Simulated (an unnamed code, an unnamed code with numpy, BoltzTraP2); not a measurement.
**CaS (Oldhamite): gap and masses at several levels of theory**

Aim: how much do the gap and the masses of CaS (Oldhamite) depend on the level of theory, and what does each level cost?

Program: the unnamed code. Level of theory: DFT PBE, scalar-relativistic, plane waves, PAW, in the first sound run; inputs show where later runs differ. Results are calculated unless marked as measured.

The database entry behind the starting cell differs from later determinations by our own check (0.1 to 0.3 % short, probably kX units), so it need not match the best structure at ambient conditions.

**1. Set-up**

Symmetry: Fm-3m, No. 225, cubic system. The conventional cell has a = 5.686 Å, b = 5.686 Å, c = 5.686 Å, α = 90.00°, β = 90.00°, γ = 90.00°. Ca has 6 S at 2.84 Å nearest. Nearest to S lie 6 Ca at 2.84 Å. Farther neighbours and most contacts between anions are not listed.

**2. Run at the given cell**

The cell keeps its given size, so that the results do not carry the functional's error in volume. Symmetry or small forces leave the ions in place.

input.yaml reads:

```yaml
crystal:
  lattice:
    - [0.0, 2.843, 2.843]
    - [2.843, 0.0, 2.843]
    - [2.843, 2.843, 0.0]
  atoms:
    - { symbol: Ca, position: [0.0, 0.0, 0.0] }
    - { symbol: S, position: [0.5, 0.5, 0.5] }
kpoints:
  mp_grid: { grid: [8, 8, 8] }
hamiltonian:
  xc: pbe
scf:
  occupations: { method: gaussian, width: 0.02 }
output:
  forces: true
  stress: true
  eigenvalues: true
  populations: true
  write_density: true
  write_potential: true
  elf: true
  volumetric_format: npy
```

Launch:

```bash
$ dft run input.yaml --threads 2 --pin off --max-ram 5120MiB --backend cpu --events-out ev --progress --plain --runs-dir out
```

Numbers of over 12 decimals in the logs are rounded to 6 here.

Output:

```text
Engine: dft, x86_64-unknown-linux-gnu
Pseudopotentials: kind: paw
Pseudopotential: Ca, paw, valence charge 10, recommended cutoff 420 eV (normal), Ca.paw
Pseudopotential: S, paw, valence charge 6, recommended cutoff 420 eV (normal), S.paw
Functional definition: PBE
  parameter kappa = 0.804
  parameter beta = 0.066725
  exchange = pbe_x(kappa = kappa, mu = beta*pi^2/3)
[...]
k-point 1: bands = [... 4 lower, -5.2090, 5.3567, 5.7919, 5.7919, 10.1804, 10.4106, 10.4106, 10.9703]
  k-point 2: bands = [... 4 lower, -4.9339, 4.1895, 5.3470, 5.3470, 10.3071, 10.9919, 10.9919, 12.2031]
  k-point 28: bands = [... 4 lower, -4.5724, 4.2302, 4.2302, 4.4634, 10.8474, 10.8474, 12.0245, 12.4591]
--- Löwdin populations: 2 sites ---
  site symbol       q [e]
     0     Ca      8.4336
     1      S      7.2913
  spilling = 0.017191 (of n_electrons = 16.000000)
[key lines of the parts left out:]
SCF converged after 6 iterations
Free energy (F): -2723.260535 eV
Fermi energy:    7.193750 eV
P = ⅓ Tr σ = 0.7954 GPa (7.954 kbar)
```

Run time: 0.81 s. Hardware: 2 threads of Intel Xeon Platinum 8259CL at 2.50GHz (Skylake/Cascade Lake), shared host; peak memory 0.36 GiB; 1.4 s of CPU time.

Numbers from this step:

```
free energy                         : -2723.2605 eV
pressure                            : 0.7954 GPa
energy per atom                     : -1361.6303 eV
volume per atom                     : 22.98 Å³
VBM k                               : 0, 0, 0
CBM k                               : 0, -0.5, -0.5
gap on the ground-state mesh        : 2.352 eV
direct gap on the ground-state mesh : 3.161 eV
```

At this level the gap is 2.35 eV on the k-mesh of the self-consistent run, which can miss the band edges.

**3. Curvature at the band edges**

The curvature is taken from levels at small steps around each extremum, in 13 directions and at two step lengths.

input.yaml, the sections that differ from step 2:

```yaml
scf:
  occupations: { method: gaussian, width: 0.01 }
  n_extra_bands: 8
output:
  eigenvalues: true
  eigenstates:
    kpoints:
      - [0.0, -0.5, -0.5]
      - [0.0, -0.49638018, -0.49638018]
      - [0.00361982, -0.5, -0.49638018]
      - [0.00361982, -0.49638018, -0.5]
      - [0.002559599, -0.497440401, -0.494880801]
      - [-0.002559599, -0.497440401, -0.5]
      - [0.002559599, -0.494880801, -0.497440401]
      - [-0.002559599, -0.5, -0.497440401]
      [... 98 more points cut here ...]
checkpoint:
  read: start.run
  write: ck
  compress: false
  write_wavefunctions: false
  write_every: 100000
# crystal, kpoints, hamiltonian: as in step 2
```

Output:

```text
Warning: checkpoint.read: basis.xc_grid differs: saved 2, current 1 (points along each axis for each point of the dense box; where the key is left out runs that use forces, runs that use the stress, dielectric runs by a finite field, finite-displacement phonons, runs of phonons.displacement_patterns under a GGA or a meta-GGA, phonons by method: dfpt, dielectric runs by the response, runs on support functions, runs on [...]
[...]
--- Band table (eV; the first three rows and the last of 29) ---
  k-point 0: bands = [... 4 lower, -5.3173, 6.0180, 6.0180, 6.0180, 10.1814, 10.1814, 10.1814, 10.2022, ... 4 higher]
  k-point 1: bands = [... 4 lower, -5.2089, 5.3568, 5.7920, 5.7920, 10.1803, 10.4105, 10.4105, 10.9703, ... 4 higher]
  k-point 2: bands = [... 4 lower, -4.9337, 4.1896, 5.3471, 5.3471, 10.3070, 10.9918, 10.9918, 12.2030, ... 4 higher]
  k-point 28: bands = [... 4 lower, -4.5723, 4.2303, 4.2303, 4.4635, 10.8474, 10.8474, 12.0244, 12.4590, ... 4 higher]
[key lines of the parts left out:]
SCF converged after 3 iterations
Free energy (F): -2723.260542 eV
Fermi energy:    7.193797 eV
```

Wall time 1.7 s (2 threads); peak memory 0.35 GiB; 3.2 s of CPU time.

This step gave:

```yaml
gap: 2.352 eV
least_direct_gap_at_the_extrema: 3.161 eV
```

Principal masses from central differences at 0.008 and 0.03 1/Å; none where several bands meet, where no mass tensor could be fitted or where the gap at the point is too small for a parabola. Band extrema:

| band | point | k1 | k2 | k3 | valleys in the zone | degeneracy | E - E_VBM (eV) | direct gap there (eV) | m1 (m_e) | m2 (m_e) | m3 (m_e) | DOS mass of one valley (m_e) | conductivity mass (m_e) | non-parabolicity (1/eV) |
| --- | --- | --- | --- | --- | --- | --- | --- | --- | --- | --- | --- | --- | --- | --- |
| conduction | X | 0 | -0.5 | -0.5 | 3 | 1 | 2.352 | 3.161 | 0.31 | 0.31 | 1.42 | 0.516 | 0.42 | - |
| valence | Γ | 0 | 0 | 0 | 1 | 3 | 0 | 4.163 | - | - | - | - | - | - |

The refined gap is 2.352 eV, within a few meV of the value on the ground-state mesh. The valence top is threefold here, which spin–orbit coupling would split.

**4. Ground state, BLYP**

This step: DFT BLYP, scalar-relativistic, plane waves, PAW (unnamed code).

input.yaml, the sections that differ from step 3:

```yaml
hamiltonian:
  xc: blyp
scf:
  occupations: { method: gaussian, width: 0.01 }
output:
  forces: true
  stress: true
  eigenvalues: true
  populations: true
# crystal, kpoints: as in step 3
# checkpoint: removed
```

Output:

```text
[...]
Crystal: 2 atoms, lattice volume = 45.958 Å³
Basis set: ecut = 420 eV, 893 PW (Γ), exchange–correlation on 54×54×54 points (8 copies of the dense FFT grid, shifted against one another)
Bands: 12, of which v1, the nominal top of the filled ones, is band 8 counted from 1 (7 counted from 0)
Symmetry: 48 space group operations
[...]
k-points: 29 of 512
[...]
k-point 1: bands = [... 4 lower, -4.8144, 5.7610, 6.1721, 6.1721, 10.5710, 10.7428, 10.7428, 11.4677]
  k-point 2: bands = [... 4 lower, -4.5469, 4.6223, 5.7276, 5.7276, 10.7507, 11.3022, 11.3022, 12.4776]
  k-point 28: bands = [... 4 lower, -4.2010, 4.6770, 4.6770, 4.8640, 11.2191, 11.2191, 12.3301, 12.6819]
--- Löwdin populations: 2 sites ---
  site symbol       q [e]
     0     Ca      8.4219
     1      S      7.3083
  spilling = 0.016865 (of n_electrons = 16.000000)
[key lines of the parts left out:]
SCF converged after 6 iterations
Free energy (F): -2733.832589 eV
Fermi energy:    7.621871 eV
P = ⅓ Tr σ = 3.0446 GPa (30.446 kbar)
```

Wall time 0.84 s (2 threads); peak memory 0.38 GiB; 1.5 s of CPU time.

This step gave:

```
free energy                         : -2733.8326 eV
pressure                            : 3.045 GPa
energy per atom                     : -1366.9163 eV
gap on the ground-state mesh        : 2.447 eV
direct gap on the ground-state mesh : 3.234 eV
```

For the gap on the ground-state mesh, step 2 gave 2.35 eV; this run, with BLYP and smearing width 0.01 eV, gives 2.45 eV.

**5. Curvature at the band edges, BLYP**

Against step 3, at the same geometry, the functional changes.

input.yaml, the sections that differ from step 4:

```yaml
scf:
  occupations: { method: gaussian, width: 0.01 }
  n_extra_bands: 8
output:
  eigenvalues: true
  eigenstates:
    kpoints:
      - [0.0, -0.5, -0.5]
      - [0.0, -0.49638018, -0.49638018]
      - [0.00361982, -0.5, -0.49638018]
      - [0.00361982, -0.49638018, -0.5]
      - [0.002559599, -0.497440401, -0.494880801]
      - [-0.002559599, -0.497440401, -0.5]
      - [0.002559599, -0.494880801, -0.497440401]
      - [-0.002559599, -0.5, -0.497440401]
      [... 98 more points cut here ...]
checkpoint:
  read: start.run
  write: ck
  compress: false
  write_wavefunctions: false
  write_every: 100000
# crystal, kpoints, hamiltonian: as in step 4
```

Total energies of two functionals don't compare.

Output:

```text
[...]
Crystal: 2 atoms, lattice volume = 45.958 Å³
Basis set: ecut = 420 eV, 893 PW (Γ), exchange–correlation on 54×54×54 points (8 copies of the dense FFT grid, shifted against one another)
Bands: 16, of which v1, the nominal top of the filled ones, is band 8 counted from 1 (7 counted from 0)
[... 1 set-up line as in the run before ...]
[...]
k-points: 29 of 512
[...]
--- Band table (eV; the first three rows and the last of 29) ---
  k-point 0: bands = [... 4 lower, -4.9199, 6.3984, 6.3984, 6.3984, 10.5218, 10.5218, 10.5218, 10.7691, ... 4 higher]
  k-point 1: bands = [... 4 lower, -4.8144, 5.7611, 6.1721, 6.1721, 10.5710, 10.7428, 10.7428, 11.4677, ... 4 higher]
  k-point 2: bands = [... 4 lower, -4.5469, 4.6224, 5.7276, 5.7276, 10.7507, 11.3023, 11.3023, 12.4777, ... 4 higher]
  k-point 28: bands = [... 4 lower, -4.2009, 4.6770, 4.6770, 4.8640, 11.2192, 11.2192, 12.3301, 12.6819, ... 4 higher]
[key lines of the parts left out:]
SCF converged after 2 iterations
Free energy (F): -2733.832589 eV
Fermi energy:    7.621902 eV
```

Elapsed: 1.7 s, on 2 threads; peak memory 0.38 GiB; 3.2 s of CPU time.

Numbers from this step:

* gap: 2.447 eV
* least direct gap at the extrema: 3.234 eV

Principal masses from central differences at 0.008 and 0.03 1/Å; none where several bands meet, where no mass tensor could be fitted or where the gap at the point is too small for a parabola. Band extrema:

| band | point | k1 | k2 | k3 | valleys in the zone | degeneracy | E - E_VBM (eV) | direct gap there (eV) | m1 (m_e) | m2 (m_e) | m3 (m_e) | DOS mass of one valley (m_e) | conductivity mass (m_e) | non-parabolicity (1/eV) |
| --- | --- | --- | --- | --- | --- | --- | --- | --- | --- | --- | --- | --- | --- | --- |
| conduction | X | 0 | -0.5 | -0.5 | 3 | 1 | 2.447 | 3.234 | 0.325 | 0.325 | 1.49 | 0.541 | 0.44 | - |
| valence | Γ | 0 | 0 | 0 | 1 | 3 | 0 | 4.123 | - | - | - | - | - | - |

The gap goes from 2.35 eV at the first level to 2.45 eV.

**6. The levels side by side**

This step: a comparison of the levels above (unnamed code with numpy post-processing).

Conductivity masses. Electrons: from the curvature at the edge. Holes: thermal values at 300 K, over all valleys and branches. CPU times add up the ground-state, band and mass runs of each level on shared hosts; where the first level's ground state is a relaxation, they do not compare like with like.

| level | gap (eV) | VBM | CBM | electron conductivity mass (mₑ) | hole conductivity mass (mₑ) | CPU (s) |
| --- | --- | --- | --- | --- | --- | --- |
| PBE, PAW | 2.352 | Γ | X | 0.42 | 0.868 | 10 |
| BLYP, PAW | 2.447 | Γ | X | 0.44 | 0.872 | 11 |

**7. Results**

```json
{
  "PBE, PAW": "gap 2.35 eV, Γ to X, electron conductivity mass 0.42 mₑ",
  "BLYP, PAW": "gap 2.45 eV, Γ to X, electron conductivity mass 0.44 mₑ"
}
```

The electron mass stays between 0.42 and 0.44 mₑ. At the common cell the levels leave pressures from 0.8 to 3.0 GPa; each relaxed on its own would give another gap. Every level here is semilocal, and such functionals tend to give gaps that are too small, so their spread is no measure of the error. All levels share one cell, so the differences come from the level of theory, with the cutoffs and files that go with it.

[Launcher and loader lines and one remark on files are left out of these logs.]

[Logs are printed without paths, hosts, clocks, repeated set-up lines and the standing remarks that a program may print on its own settings, such as how far it seeks lower states.]

[Hosts, paths, dates, database ids (printed as entryN), source tags and the programs' standing remarks are cut or masked in the printed files.]
